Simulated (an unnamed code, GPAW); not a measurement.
**Energy-loss spectra of SiI2 (model structure) at finite momentum**

What would EELS show for SiI2 (model structure) at finite q? The cell was made here by substitution or stacking, whether or not such a phase is known. The cell is first relaxed with the unnamed code.

Main program and level: GPAW 26.7.0; DFT, revPBE, plane-wave PAW (GPAW data sets), scalar-relativistic, RPA, finite momentum transfer.

**1. Starting point**

The cell holds 3 atoms: 2 I and 1 Si. Its edges and angles: a = 4.046 Å, b = 4.046 Å, c = 30.452 Å, α = 90.0°, β = 90.0°, γ = 120.0°. All Ge replaced by Si in a single layer of GeI2. Vacuum lies along c. The height across the vacuum is the one that the program set for its solve, not the one typed.

**2. Relaxation**

The structure was built or cut out here, so it is relaxed before any spectrum is computed.

This step: DFT, revPBE, plane-wave PAW, default files, scalar-relativistic, relaxation (unnamed code).

input.yaml

```yaml
crystal:
  lattice:
    - [4.0459472387, 0.0, 0.0]
    - [-2.0229736194, 3.5038930911, 0.0]
    - [0.0, 0.0, 19.395]
  atoms:
    - { symbol: I, position: [0.0, 0.0, 0.58574132] }
    - { symbol: I, position: [0.6666666667, 0.3333333333, 0.41425868] }
    - { symbol: Si, position: [0.3333333333, 0.6666666667, 0.5] }
  periodic: [true, true, false]
kpoints:
  mp_grid: { grid: [6, 6, 1] }
scf:
  occupations: { method: fermi_dirac, width: 0.05 }
hamiltonian:
  xc: revpbe
output:
  forces: true
  stress: true
  write_density: true
  write_potential: true
  elf: true
  volumetric_format: npy
relax:
  f_tol: 0.02
  max_steps: 50
  cell: {}
```

The run is started by

```console
> dft run input.yaml --threads 1 --pin off --max-ram 4096MiB --backend cpu --events-out ev --progress --plain --runs-dir out
```

Numbers of over 12 decimals in the logs are rounded to 6 here.

The log of the run:

```text
[...]
F+E_penalty+E_count = -15677.06734020 eV   max|allowed force component| = 2.142e-3 eV/Å   (the final SCF, on the basis selected at the relaxed cell)
  cell:  # Å, volume = 480.1589 Å³
    - [4.266980, 3.0444491157511456e-11, 0]
    - [-2.133490, 3.695313, 0]
    - [0, 0, 30.4518116056]
  atoms:
    - { symbol: I, position: [3.8352005849215986e-19, 1.9176002924844789e-19, 0.374256] }
    - { symbol: I, position: [0.666667, 0.333333, 0.262652] }
    - { symbol: Si, position: [0.333333, 0.666667, 0.318454] }
[key lines of the parts left out:]
SCF converged after 9 iterations
Free energy (F): -15677.067340 eV
Fermi energy:    -4.601317 eV
P = ½ c Tr σ = 0.0059 N/m
```

Wall time 24 s (1 thread of Arm Neoverse V2, shared host); peak memory 0.58 GiB.

With the open boundary the program solves in a cell lengthened to 30.5 Å along the normal; volumes below are of that cell.

Step by step:

| step | energy less that of the first step (eV) | largest force component (eV/Å) | volume (Å³) |
| --- | --- | --- | --- |
| 1 | 0.0000 | 0.5805 | 431.70 |
| 2 | -0.1212 | 0.2132 | 450.84 |
| 3 | -0.1574 | 0.0585 | 466.46 |
| 4 | -0.1647 | 0.0055 | 478.38 |
| 5 | -0.1649 | 0.0020 | 480.16 |
| 6* | -0.1658 | 0.0021 | 480.16 |

Relaxation steps marked * repeat the geometry before them on a plane-wave basis chosen anew for their cell, so energy and pressure can jump there.

The run keeps the 12 symmetry operations that it works with, so distortions that break them were not tested.

| cell as run | before | after | change |
| --- | --- | --- | --- |
| a (Å) | 4.046 | 4.267 | +5.5 % |
| b (Å) | 4.046 | 4.267 | +5.5 % |

The atoms that moved most (Å, along periodic axes as changes of fractional coordinates times the final cell, across vacuum about the mean position):

| atom | dx | dy | dz | length |
| --- | --- | --- | --- | --- |
| I1 | 0.000 | 0.000 | 0.036 | 0.036 |
| I2 | 0.000 | 0.000 | -0.036 | 0.036 |

The relaxed structure:

```cif
data_structure
_symmetry_space_group_name_H-M 'P 1'
_symmetry_Int_Tables_number 1
_cell_length_a 4.2670
_cell_length_b 4.2670
_cell_length_c 30.4518
_cell_angle_alpha 90.000
_cell_angle_beta 90.000
_cell_angle_gamma 120.000
_cell_volume 480.16
loop_
_atom_site_label
_atom_site_type_symbol
_atom_site_fract_x
_atom_site_fract_y
_atom_site_fract_z
_atom_site_occupancy
I1 I 0.00000 0.00000 0.37426 1
I2 I 0.66667 0.33333 0.26265 1
Si3 Si 0.33333 0.66667 0.31845 1
```

The relaxation ends with a largest force component of 0.0021 eV/Å.

**3. Ground state**

The self-consistent density comes first; it also tells whether there is a gap, which decides the occupations and the need for a Drude term.

This step: DFT, revPBE, plane-wave PAW (GPAW data sets), scalar-relativistic, ground state (GPAW 26.7.0).

The cell differs from the one that the last finished run ended in (c 30.452 → 19.395 Å).

gs.py

```python
from ase import Atoms
from ase.dft.bandgap import bandgap
from gpaw import GPAW, PW, FermiDirac

atoms = Atoms(['I', 'I', 'Si'],
              cell=[[4.266980166050, 0.000000000029, 0.000000000000],
                    [-2.133490083050, 3.695313221229, 0.000000000000],
                    [0.000000000000, 0.000000000000, 19.395000000000]],
              scaled_positions=[[0.000000000000, 0.000000000000, 0.587613554200],
                                [0.666666666667, 0.333333333333, 0.412386445800],
                                [0.333333333333, 0.666666666667, 0.500000000000]],
              pbc=[True, True, False])
atoms.calc = GPAW(mode=PW(400), xc='revPBE', kpts={'size': (6, 6, 1), 'gamma': True},
                  occupations=FermiDirac(0.05), maxiter=150, txt='gs.txt')
print('energy (eV)', atoms.get_potential_energy())
print('Fermi level (eV)', atoms.calc.get_fermi_level())
print('valence electrons', atoms.calc.get_number_of_electrons())
print('gap (eV)', bandgap(atoms.calc, output=None)[0])
print('direct gap (eV)', bandgap(atoms.calc, direct=True, output=None)[0])
atoms.calc.write('gs.gpw')
```

The run is started by

```console
> OMP_NUM_THREADS=1 python gs.py
```

The log of the run:

```text
__  _  _
 | _ |_)|_||  |
 |__||  | ||/\| - 26.7.0

Versions:
  Python: 3.12.14
  ASE:    3.29.0
  Numpy:  2.5.5
  Scipy:  1.18.1
  Libxc:  7.0.0

Input parameters:
  mode=PW(ecut=400.0),
  kpts=MonkhorstPack(size=(6, 6, 1), gamma=True),
  maxiter=150,
  occupations=Occupations(name='fermi-dirac', width=0.05, fixmagmom=False),
  xc=XC(name='revPBE')

Diagonalizing LCAO Hamiltonian
Converting LCAO to pw mode

       I
[...]
|         10 |        -0.153 |     0.000 |
|         11 |        -0.153 |     0.000 |

Gap: 1.754 eV
Transition (v -> c):
  (s=0, k=1, n=8, [0.17, 0.00, 0.00]) -> (s=0, k=0, n=9, [0.00, 0.00, 0.00])
Direct/indirect transitions are different
Direct gap: 2.191 eV
Transition at: (s=0, k=1, n=8, [0.17, 0.00, 0.00])
vacuum-level: 3.027  # V

--- standard output ---
energy (eV) -7.870686
Fermi level (eV) -1.579421
valence electrons 18.0
gap (eV) 1.753546
direct gap (eV) 2.191315
[key lines of the parts left out:]
Converged in 10 steps
Free energy:      -7.870686
dipole moment: (-9.866238, -18.414729, 0.000158)  # |e|*Ang
```

Read-outs, printed or worked out from the files:

* energy: -7.871 eV
* Fermi energy: -1.579 eV
* gap on the k-mesh: 1.754 eV
* direct gap on the mesh: 2.191 eV
* electrons: 18

There is a gap, 1.75 eV on this mesh (points off the mesh can give less).

**4. Bands for the response**

The response needs many more empty bands than the density does.

This step: DFT, revPBE, plane-wave PAW (GPAW data sets), scalar-relativistic, bands at fixed density (GPAW 26.7.0).

nscf.py

```python
from ase.dft.bandgap import bandgap
from gpaw import GPAW, FermiDirac

calc = GPAW('gs.gpw').fixed_density(kpts={'size': (18, 18, 1), 'gamma': True}, nbands=60, convergence={'bands': 54},
                                    occupations=FermiDirac(0.001), txt='nscf.txt')
print('gap (eV)', bandgap(calc, output=None)[0])
print('direct gap (eV)', bandgap(calc, direct=True, output=None)[0])
print('top band over the Fermi level (eV)', min(calc.get_eigenvalues(kpt=k)[53] for k in range(len(calc.get_ibz_k_points()))) - calc.get_fermi_level())
calc.write('full.gpw', mode='all')
```

The run is started by

```console
> OMP_NUM_THREADS=1 python nscf.py
```

The log of the run:

```text
Diagonalizing LCAO Hamiltonian
Converting LCAO to pw mode
convergence criteria:
- Maximum integral of absolute [eigenst]ate change: 4e-08 eV^2 / valence electron
maximum number of iterations: 150

SCF iterations
|iter     |      energy | eigst |  dens |
|iter:   1||             | +3.68 |       |
|iter:   2||             | +2.29 |       |
|iter:   3||             | +1.26 |       |
[...]
|iter:  13||             | -6.68 |       |
|iter:  14||             | -7.15 |       |
|iter:  15||             | -7.64c|       |
SCF steps: 15
  __  _  _
 | _ |_)|_||  |
 |__||  | ||/\| - 26.7.0

Versions:
  Python: 3.12.14
  ASE:    3.29.0
  Numpy:  2.5.5
  Scipy:  1.18.1
  Libxc:  7.0.0

Input parameters:
  mode=PW(ecut=400.0),
  convergence={'bands': 54},
  gpts=array([20, 20, 90]),
  kpts=MonkhorstPack(size=(18, 18, 1), gamma=True),
  maxiter=150,
  nbands=60,
  occupations=Occupations(name='fermi-dirac', width=0.001, fixmagmom=False),
  parallel={},
  xc=XC(name='revPBE')

--- standard output ---
gap (eV) 1.713558
direct gap (eV) 2.184331
top band over the Fermi level (eV) 16.112560
```

Read-outs, printed or worked out from the files:

| Property | Result |
| --- | --- |
| gap on the k-mesh | 1.714 eV |
| direct gap on the mesh | 2.184 eV |

**5. Loss at finite momentum**

At finite momentum transfer the loss function −Im 1/ε shows plasmons and single-particle transitions.

This step: DFT, revPBE, plane-wave PAW (GPAW data sets), scalar-relativistic, RPA, finite momentum transfer (GPAW 26.7.0).

eels.py

```python
import numpy as np
from gpaw.response.df import DielectricFunction

df = DielectricFunction('full.gpw', frequencies={'type': 'nonlinear', 'domega0': 0.03, 'omega2': 8},
                        ecut=30,
                        eta=0.1,
                        nbands=54,
                        truncation='2D',
                        txt='df.txt')
for i, q_c in enumerate([[0.0000000000, 0.0555555556, 0.0000000000], [0.0000000000, 0.1111111111, 0.0000000000], [0.0000000000, 0.2222222222, 0.0000000000], [0.0000000000, 0.3333333333, 0.0000000000], [0.0000000000, 0.5000000000, 0.0000000000]]):
    df.get_eels_spectrum(xc='RPA', q_c=np.array(q_c), filename=f'eels_{i}.csv')
```

The run is started by

```console
> OMP_NUM_THREADS=1 python eels.py
```

The log of the run:

```text
Using integrator: PointIntegrator
NonLinearFrequencyDescriptor(from 0.000 to 31.899 eV, 402 points)
Nonperiodic BCs:  [False False  True]
Using integrator: PointIntegrator
NonLinearFrequencyDescriptor(from 0.000 to 31.899 eV, 402 points)
Nonperiodic BCs:  [False False  True]

Calculating chi0 body with:
    Ground state adapter containing:
    Number of spins: 1
    Number of kpoints: 324
    Number of irreducible kpoints: 37
    Number of completely occupied states: 9
    Number of partially occupied states: 9

    Linear response parametrization:
    q_c: [0.0, 0.0555555556, 0.0]
    Number of frequency points: 402
    Planewave cutoff: 30.0
    Number of bands: 54
    Number of planewaves: 97
    Broadening (eta): 0.1

Integrating chi0 body.

Symmetries of q_c:
    Direct symmetries (Uq -> q): 2
    Indirect symmetries (TUq -> q): 0
In total 2 allowed symmetries.

171 groups of equivalent kpoints. 47.222222% reduction.

Integral kind: spectral function
```

This step gave:

* centre of weight of the strongest loss peak in the window: 5.862 eV

The loss function −Im 1/ε(q,E) has structure finer than the step of the table below, so its rows give means over 0.5 eV, whole bins alone (the curve runs from 0 to 16.0 eV). Peaks (eV: height): q = 0.09 Å⁻¹ 5.82: 3.42, 8.58: 1.05; q = 0.19 Å⁻¹ 6.07: 1.54, 11.33: 0.85; q = 0.38 Å⁻¹ 6.33: 0.690, 13.25: 0.656; q = 0.57 Å⁻¹ 6.55: 0.378, 14.04: 0.443; q = 0.85 Å⁻¹ 7.15: 0.272, 8.09: 0.169.

The momentum lies along (0.00, 1.00, 0.00); shown as far as the bands summed reach, 16 eV; for a sheet the height is as the program scales it. Loss function −Im 1/ε(q,E) against energy loss; means over each step:

| energy loss (eV) | q = 0.09 Å⁻¹ | q = 0.19 Å⁻¹ | q = 0.38 Å⁻¹ | q = 0.57 Å⁻¹ | q = 0.85 Å⁻¹ |
| --- | --- | --- | --- | --- | --- |
| 0.5 | 0.00255 | 0.00122 | 6.2e-4 | 4.3e-4 | 3.0e-4 |
| 1.0 | 0.00562 | 0.00265 | 0.00132 | 9.1e-4 | 6.3e-4 |
| 1.5 | 0.0104 | 0.00474 | 0.00228 | 0.00157 | 0.00107 |
| 2.0 | 0.0291 | 0.0114 | 0.00472 | 0.00378 | 0.00179 |
| 2.5 | 0.109 | 0.0443 | 0.0168 | 0.00991 | 0.00586 |
| 3.0 | 0.188 | 0.0737 | 0.0330 | 0.0206 | 0.0143 |
| 3.5 | 0.276 | 0.104 | 0.0439 | 0.0293 | 0.0278 |
| 4.0 | 0.400 | 0.149 | 0.0783 | 0.0601 | 0.0442 |
| 4.5 | 0.671 | 0.234 | 0.0817 | 0.0634 | 0.0615 |
| 5.0 | 0.756 | 0.270 | 0.0957 | 0.0574 | 0.0644 |
| 5.5 | 1.41 | 0.363 | 0.164 | 0.109 | 0.115 |
| 6.0 | 2.48 | 1.28 | 0.494 | 0.285 | 0.143 |
| 6.5 | 1.03 | 0.961 | 0.604 | 0.368 | 0.135 |
| 7.0 | 0.569 | 0.548 | 0.412 | 0.336 | 0.219 |
| 7.5 | 0.567 | 0.390 | 0.297 | 0.258 | 0.174 |
| 8.0 | 0.814 | 0.501 | 0.280 | 0.200 | 0.151 |
| 8.5 | 1.00 | 0.586 | 0.262 | 0.156 | 0.137 |
| 9.0 | 0.982 | 0.608 | 0.252 | 0.157 | 0.126 |
| 9.5 | 0.880 | 0.674 | 0.301 | 0.184 | 0.121 |
| 10.0 | 0.800 | 0.673 | 0.371 | 0.237 | 0.155 |
| 10.5 | 0.884 | 0.696 | 0.427 | 0.285 | 0.162 |
| 11.0 | 0.913 | 0.754 | 0.432 | 0.266 | 0.171 |
| 11.5 | 0.845 | 0.829 | 0.460 | 0.288 | 0.173 |
| 12.0 | 0.734 | 0.808 | 0.517 | 0.323 | 0.187 |
| 12.5 | 0.632 | 0.799 | 0.572 | 0.364 | 0.206 |
| 13.0 | 0.522 | 0.722 | 0.613 | 0.411 | 0.228 |
| 13.5 | 0.420 | 0.573 | 0.620 | 0.432 | 0.240 |
| 14.0 | 0.381 | 0.505 | 0.568 | 0.441 | 0.255 |
| 14.5 | 0.310 | 0.430 | 0.514 | 0.427 | 0.268 |
| 15.0 | 0.244 | 0.325 | 0.433 | 0.410 | 0.273 |
| 15.5 | 0.243 | 0.290 | 0.373 | 0.388 | 0.284 |

**6. Outcome**

- centre of weight of the strongest loss peak in the window (loss at finite momentum, q = 0.09 per Å): 5.86 eV

At q = 0.09 Å⁻¹ the loss function has distinct maxima near 4.9 eV, 5.8 eV, 8.6 eV and 11.2 eV. Heights and fine structure depend on the k-mesh and the broadening typed. Spin-orbit coupling is left out although heavy atoms are present. The window ends at 16 eV, and stronger loss can lie above it. Excitons are missing, and the revPBE gap shifts the onset of loss.

[Machine, clock and banner lines and Python warnings are left out of the logs.]

[Logs are printed without paths, hosts, clocks, repeated set-up lines and the standing remarks that a program may print on its own settings, such as how far it seeks lower states.]

[Hosts, paths, dates, database ids (printed as entryN), source tags and the programs' standing remarks are cut or masked in the printed files.]
